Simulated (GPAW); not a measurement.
# A GW run on SrGaSnH (P3m1) in GPAW, with inputs changed

Aim: change inputs of a GW run on SrGaSnH (P3m1) and see what moves.

Program: GPAW 26.7.0. Level of theory: LDA and many-body steps on it, plane waves. Results are calculated unless marked as measured.

Report form: the programs' logs are mostly left out.

### Step 1. Starting point

Symmetry: P3m1, No. 156, trigonal system. Conventional cell: a = 4.483 Å, b = 4.483 Å, c = 5.191 Å, α = 90.00°, β = 90.00°, γ = 120.00°. Sr has 3 H at 2.61 Å nearest. Nearest to Ga lie 1 H at 1.74 Å and 3 Sn at 2.70 Å. Sn has 3 Ga at 2.70 Å nearest. H has 1 Ga at 1.74 Å and 3 Sr at 2.61 Å nearest. Farther neighbours are not listed.

As a file:

```
Sr Ga Sn H
1.0
     4.48290    0.00000    0.00000
    -2.24145    3.88231    0.00000
     0.00000    0.00000    5.19120
Sr Ga Sn H
1 1 1 1
Cartesian
  0.0000 0.0000 0.0000
  2.2414 1.2941 3.1178
  0.0000 2.5882 2.3469
  2.2414 1.2941 4.8621
```

The cell and positions come from the Crystallography Open Database and are kept as given unless a step says otherwise.

### Step 2. Base

This step: GPAW 26.7.0; G0W0 on LDA, plane waves, PAW.

Now the one-shot GW correction: screening in the RPA, then the self-energy of the levels asked for.

run.py reads:

```python
import json
import numpy as np
from gpaw.mpi import world
from gpaw.response.g0w0 import G0W0

gw = G0W0('full.gpw',
    filename='gw',
    kpts=[0, 1],
    bands=(12, 16),
    ecut=39,
    nbands=49,
    integrate_gamma='WS',
    ppa=True)
gw.calculate()
res = {mode: {k: v for k, v in r.items() if k != 'sigma_eskwn'}
       for mode, r in gw.all_results.items()}

if world.rank == 0:
    with open('result.json', 'w') as f:
        json.dump(res, f, default=lambda x: x.tolist())
```

The run is started by

```bash
$ mpirun -n 4 gpaw python run.py
```

Elapsed: 7.6 s, on 4 MPI ranks of Intel Xeon 6975P-C (Granite Rapids), shared host; peak memory 1.2 GiB; 29 s of CPU time.

This step gave:

* G0W0 gap on the points computed: 1.092 eV
* least direct G0W0 gap on the computed points: 1.111 eV
* Z at the valence top: 0.7953
* Z at the conduction bottom: 0.7906
* starting gap on the mesh: 0.2856 eV
* k of the valence top: 0, 0, 0.5
* k of the conduction bottom: 0, 0, 0

The gap on the mesh goes from 0.29 eV to 1.09 eV, a correction of +0.81 eV.

### Step 3. Fewer bands

Edit run.py of step 2 so:

```diff
@@ -9,4 +9,4 @@
     bands=(12, 16),
-    ecut=39,
-    nbands=49,
+    ecut=52,
+    nbands=24,
     integrate_gamma='WS',
```

The run is started by

```bash
$ mpirun -n 4 gpaw python run.py
```

Elapsed: 5.7 s, on 4 MPI ranks; peak memory 1.3 GiB.

This step gave:

```
G0W0 gap on the points computed              : 1.123 eV
least direct G0W0 gap on the computed points : 1.123 eV
Z at the valence top                         : 0.8086
Z at the conduction bottom                   : 0.8024
starting gap on the mesh                     : 0.2856 eV
k of the valence top                         : 0, 0, 0.5
k of the conduction bottom                   : 0, 0, 0.5
```

### Step 4. Bands and relbands together

Edit run.py of step 3 so:

```diff
@@ -10,5 +10,6 @@
     ecut=52,
-    nbands=24,
+    nbands=76,
     integrate_gamma='WS',
-    ppa=True)
+    ppa=True,
+    relbands=(-1, 1))
 gw.calculate()
```

The run is started by

```bash
$ mpirun -n 4 gpaw python run.py
```

Run time: 12 s. Hardware: 4 MPI ranks; peak memory 0.62 GiB.

The run stopped with an error after 12 s.

The program's words: ValueError: Use bands or relbands!

The fault put into this input: bands and relbands together.

### Step 5. The runs together

Times are wall times on 4 MPI ranks of Intel Xeon 6975P-C (Granite Rapids), shared host, good to a factor of about two.

```
        run   mesh  bands  screening cutoff (eV)  DFT gap (eV)  gap on the mesh (eV)  direct (eV)   time
       base  3×3×2     49                     39         0.286                 1.092        1.111  7.6 s
fewer bands  3×3×2     24                     52         0.286                 1.123        1.123  5.7 s
```

### Step 6. Summary of results

```
base         : 1.092 eV
fewer bands  : 1.123 eV
known limits : not at the basis limit; no spin-orbit coupling; coarse k mesh
```

What this shows: Fewer bands: +0.032 eV against base (keys changed: ecut_chi and nbands; the shift is their joint effect). Bands and cutoff are finite, so the gap is not at the basis limit. The miss can reach some tenths of an eV and take either sign; the mesh is an error of its own. These stock PAW sets were not made for GW; the filled d or f shell of Ga lies in the frozen core, which bears on start and correction. In the G0W0 runs levels were corrected at 2 k points alone, so a gap called «on the mesh» is the least over those, and an edge elsewhere would be missed. The 3×3×2 mesh is coarse for this cell, which bears on the long-range parts of exchange and screening. The many-body steps are scalar-relativistic: spin-orbit coupling is not in them.

[Paths, hosts, dates, memory and timing lines, banners, echoed tables and standing remarks are left out of the program output.]

[Logs are printed without paths, hosts, clocks, repeated set-up lines and the standing remarks that a program may print on its own settings, such as how far it seeks lower states.]

[Runs of the session that timed out or met a known fault of the program may be left out.]

[Hosts, paths, dates, database ids (printed as entryN), source tags and the programs' standing remarks are cut or masked in the printed files.]
